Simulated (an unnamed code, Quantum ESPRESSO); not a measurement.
**Rb2Te (Fm-3m): the LO frequency by hand**

Wanted: the LO mode of Rb2Te (Fm-3m) from the TO mode and the field response.

Calculated with Quantum ESPRESSO 7.5; DFT LDA, scalar-relativistic, plane waves, JTH PAW pseudopotentials.

## 1. The relaxed structure

Symmetry: Fm-3m, No. 225, cubic system. Conventional cell: a = 8.286 Å, b = 8.286 Å, c = 8.286 Å, α = 90.00°, β = 90.00°, γ = 90.00°. Nearest to Rb lie 4 Te at 3.59 Å. Nearest to Te lie 8 Rb at 3.59 Å. Farther neighbours and most contacts between anions are not listed.

Structure file:

```cif
data_structure
_symmetry_space_group_name_H-M 'Fm-3m'
_symmetry_Int_Tables_number 225
_cell_length_a 8.2857
_cell_length_b 8.2857
_cell_length_c 8.2857
_cell_angle_alpha 90.000
_cell_angle_beta 90.000
_cell_angle_gamma 90.000
_cell_volume 568.84
loop_
_atom_site_label
_atom_site_type_symbol
_atom_site_symmetry_multiplicity
_atom_site_Wyckoff_symbol
_atom_site_fract_x
_atom_site_fract_y
_atom_site_fract_z
_atom_site_occupancy
Rb1 Rb 8 c 0.75000 0.25000 0.75000 1
Te1 Te 4 a 0.00000 0.00000 0.00000 1
```

This is the cell after its relaxation at this level of theory, not the database cell from which that began.

## 2. What the response run gave

A linear-response run on the relaxed cell, with the response to an electric field; only its zone-centre results are used. Cutoff 40 Ry, k mesh 6×6×6.

Output:

```text
[banners, grids, parts of the stress and lines that vanish by symmetry left out]
Program PHONON v.7.5
     Reading xml data from directory:

[...]
Exchange-correlation= PW
                           (   1   4   0   0   0   0   0)
[...]
kinetic-energy cut-off    =      40.0000  Ry
     charge density cut-off    =     200.0000  Ry
     convergence threshold     =      1.0E-18
[...]
Exchange-correlation= PW
                           (   1   4   0   0   0   0   0)
[...]
q = (   0.0000000   0.0000000   0.0000000 )
     49 Sym.Ops. (with q -> -q+G )
     G cutoff = 1242.0204  (  45767 G-vectors)     FFT grid: ( 50, 50, 50)
     G cutoff =  993.6163  (  32743 G-vectors)  smooth grid: ( 45, 45, 45)
     number of k points=    16
[...]
Mode symmetry, O_h (m-3m)  point group:
[...]
Dielectric constant
[...]
End of electric fields calculation
          Dielectric constant in cartesian axis
          (       3.604290055       0.000000000       0.000000000 )
          (       0.000000000       3.604290055       0.000000000 )
          (       0.000000000       0.000000000       3.604290055 )
          Effective charges (d Force / dE) in cartesian axis without acoustic sum rule applied (asr)
           atom    1  Rb    Mean Z*:        0.94207
      Ex  (        0.94207        0.00000       -0.00000 )
      Ey  (       -0.00000        0.94207        0.00000 )
      Ez  (        0.00000        0.00000        0.94207 )
           atom    2  Rb    Mean Z*:        0.94207
      Ex  (        0.94207        0.00000       -0.00000 )
      Ey  (        0.00000        0.94207        0.00000 )
      Ez  (       -0.00000        0.00000        0.94207 )
           atom    3  Te    Mean Z*:       -1.87828
      Ex  (       -1.87828        0.00000        0.00000 )
      Ey  (        0.00000       -1.87828        0.00000 )
      Ez  (        0.00000        0.00000       -1.87828 )
          Effective charges Sum: Mean:        0.00586
[...]
Effective charges (d Force / dE) in cartesian axis with asr applied:
           atom    1  Rb    Mean Z*:        0.94012
[...]
atom    2  Rb    Mean Z*:        0.94012
[...]
atom    3  Te    Mean Z*:       -1.88024
[...]
Representation #   1 modes #   1   2   3
[...]
End of self-consistent calculation
     Convergence has been achieved
     Representation #   2 modes #   4   5   6
[...]
End of self-consistent calculation
     Convergence has been achieved
     Representation #   3 modes #   7   8   9
[...]
End of self-consistent calculation
     Convergence has been achieved
[...]
Dielectric constant in cartesian axis
          (       3.604290055       0.000000000       0.000000000 )
          (       0.000000000       3.604290055       0.000000000 )
          (       0.000000000       0.000000000       3.604290055 )
          Effective charges (d Force / dE) in cartesian axis without acoustic sum rule applied (asr)
           atom    1  Rb    Mean Z*:        0.94207
      Ex  (        0.94207        0.00000       -0.00000 )
      Ey  (       -0.00000        0.94207        0.00000 )
      Ez  (        0.00000        0.00000        0.94207 )
           atom    2  Rb    Mean Z*:        0.94207
      Ex  (        0.94207        0.00000       -0.00000 )
      Ey  (        0.00000        0.94207        0.00000 )
      Ez  (       -0.00000        0.00000        0.94207 )
           atom    3  Te    Mean Z*:       -1.87828
      Ex  (       -1.87828        0.00000        0.00000 )
      Ey  (        0.00000       -1.87828        0.00000 )
      Ez  (        0.00000        0.00000       -1.87828 )
          Effective charges Sum: Mean:        0.00586
[...]
Effective charges (d Force / dE) in cartesian axis with asr applied:
           atom    1  Rb    Mean Z*:        0.94012
[...]
atom    2  Rb    Mean Z*:        0.94012
[...]
atom    3  Te    Mean Z*:       -1.88024
[...]
q = (    0.000000000   0.000000000   0.000000000 )
[...]
freq (    1) =       0.006383 [THz] =       0.212911 [cm-1]
     freq (    2) =       0.006383 [THz] =       0.212911 [cm-1]
     freq (    3) =       0.006383 [THz] =       0.212911 [cm-1]
     freq (    4) =       2.279973 [THz] =      76.051700 [cm-1]
     freq (    5) =       2.279973 [THz] =      76.051700 [cm-1]
     freq (    6) =       2.279973 [THz] =      76.051700 [cm-1]
     freq (    7) =       2.716140 [THz] =      90.600662 [cm-1]
     freq (    8) =       2.716140 [THz] =      90.600662 [cm-1]
     freq (    9) =       2.716140 [THz] =      90.600662 [cm-1]
[...]
Mode symmetry, O_h (m-3m)  point group:
     freq (   1-   3) =          0.2  [cm-1]   --> T_1u G_15  G_4- I
     freq (   4-   6) =         76.1  [cm-1]   --> T_2g G_25' G_5+ R
     freq (   7-   9) =         90.6  [cm-1]   --> T_1u G_15  G_4- I

   JOB DONE.
```

```csv
quantity,value
cell volume Ω (Å³),142.210
mass of Rb (u),85.468
mass of Te (u),127.600
"Born charge of Rb, raw (e)",0.942
"Born charge of Te, raw (e)",-1.878
ε∞,3.604
ω(TO) after the sum rule (cm⁻¹),90.6
```

## 3. The calculation

The charges must sum to zero over the cell; taking off their mean, 0.002 e, leaves Z* = -1.880 e on Te. In the polar mode Te moves against the two Rb, so the reduced mass is μ = 127.60 × 170.94 / 298.54 = 73.061 u.

A longitudinal wave builds up a field that adds to the restoring force: ω(LO)² = ω(TO)² + 4π Z*² / (μ Ω ε∞), in Hartree atomic units. With μ = 133182 electron masses and Ω = 959.68 bohr³ the second term is 9.6439e-08 Ha², or 4645 cm⁻² (1 Ha = 219474.6 cm⁻¹).

So ω(LO) = √(8208 + 4645) = 113.4 cm⁻¹, and by the Lyddane-Sachs-Teller relation ε₀ = ε∞ (ω(LO)/ω(TO))² = 5.64.

## 4. Check against the program

The analysis program adds the same non-analytic term to the full matrix, here for q along (1 0 0).

Output:

```text
[banners, grids, parts of the stress and lines that vanish by symmetry left out]
[banner, memory and clock lines left out]
Program DYNMAT v.7.5

     Reading Dynamical Matrix from file g.dyn
     ...Force constants read
     ...epsilon and Z* read

     Polarizability (A^3 units)
     multiply by 0.535304 for Clausius-Mossotti correction
        29.472068    0.000000    0.000000
         0.000000   29.472068    0.000000
         0.000000    0.000000   29.472068

     IR activities are in (D/A)^2/amu units

# mode   [cm-1]    [THz]      IR
    1     -0.00   -0.0000    0.0000
    2     -0.00   -0.0000    0.0000
[...]
8     90.60    2.7161    1.1164
    9    113.37    3.3989    1.1164

[end of the log left out, with the tail of the file of modes that dynmat.x writes under the same name]
```

ε₀ comes from the program's run without a direction of q.

```csv
quantity,by hand,program
ω(LO) (cm⁻¹),113.4,113.4
ε₀,5.64,5.64
```

## 5. Results

```json
{"TO mode": "90.60 cm⁻¹", "LO mode": "113.4 cm⁻¹", "static dielectric constant": "5.644"}
```

In words: The LO mode of Rb2Te (Fm-3m) lies at 113 cm⁻¹, 23 cm⁻¹ above the TO mode; the formula meets the program within 0.1 cm⁻¹, as it must for a cubic crystal with one polar mode. ω(LO)² − ω(TO)² goes with Z*²/ε∞: an error of 5 % in ε∞ would move the LO mode by 1.0 cm⁻¹, and semilocal functionals tend to overestimate ε∞. These are harmonic values at zero temperature, at the volume of this functional, for the structure held cubic; stability elsewhere in the zone is no part of this calculation.

Wall times in the study that this comes from, which may hold more runs than are used here (LDA, Rb2Te, 3 atoms, k-mesh 6×6×6, cutoff 40 Ry), on shared hosts:

| program | run | hardware | runs | wall time |
| --- | --- | --- | --- | --- |
| Quantum ESPRESSO's pw.x | SCF | 4 MPI ranks of Arm Neoverse N1 | 1 | 20 s |
| Quantum ESPRESSO's ph.x | phonons by linear response | 4 MPI ranks of Arm Neoverse N1 | 1 | 6.2 min |
| Quantum ESPRESSO's dynmat.x | zone-centre modes, IR and Raman | 1 thread of Arm Neoverse N1 | 2 | 0.48 s each |

Each time is that of one step. Some steps read the files of earlier runs, which need not all be listed here.

[Host names and launcher messages were left out of these logs when they were recorded.]

[Logs are printed without paths, hosts, clocks, repeated set-up lines and the standing remarks that a program may print on its own settings, such as how far it seeks lower states.]

[Hosts, paths, dates, database ids (printed as entryN), source tags and the programs' standing remarks are cut or masked in the printed files.]
